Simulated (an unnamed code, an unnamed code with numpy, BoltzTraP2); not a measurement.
Entries from a set of simulations; values are calculated unless marked as measured.

```
YbI2: polar coupling, polarons and model mobilities
1.0
     4.35647    0.00000    0.00000
    -2.17824    3.77281    0.00000
     0.00000    0.00000    7.10815
Yb I
1 2
Direct
  0.00000 0.00000 0.00000
  0.33333 0.66667 0.74910
  0.66667 0.33333 0.25090
# method: DFT PBEsol, scalar-relativistic, plane waves, PAW
# program: the unnamed code and the unnamed code with numpy post-processing
# settings of one run: cutoff 420 eV, 9×9×4 k-mesh, fixed occupations
# cost: 3 runs, 2.7 min in all on 2 threads of Intel Xeon 6975P-C (Granite Rapids), shared host (the runs of this entry)
# notes: The continuum model cannot tell whether a carrier traps itself on a few atoms, as holes do in many halides and oxides. These are closed-form models on parabolic, isotropic bands, good for trends. They leave out intervalley, optical deformation and piezoelectric scattering, so where polar coupling is weak the mobilities can be several times too high, for holes up to ten times. Semilocal functionals usually give gaps that are too small, and light masses that are too light along with them. Spin–orbit coupling is left out, which can shift and split bands of the heavier elements. If the crystal is layered, the relaxed spacing and all that follows from it lack the dispersion forces that bind the layers.
# electron polaron: α = 1.42, binding 21.8 meV, Hellwarth mobility (polar modes) 48.4 cm²/Vs at 300 K
# hole polaron: α = 7.29, binding 130 meV, Hellwarth mobility (polar modes) 0.0463 cm²/Vs at 300 K
```

[Launcher and loader lines and one remark on files are left out of these logs.]

[Logs are printed without paths, hosts, clocks, repeated set-up lines and the standing remarks that a program may print on its own settings, such as how far it seeks lower states.]

[Hosts, paths, dates, database ids (printed as entryN), source tags and the programs' standing remarks are cut or masked in the printed files.]
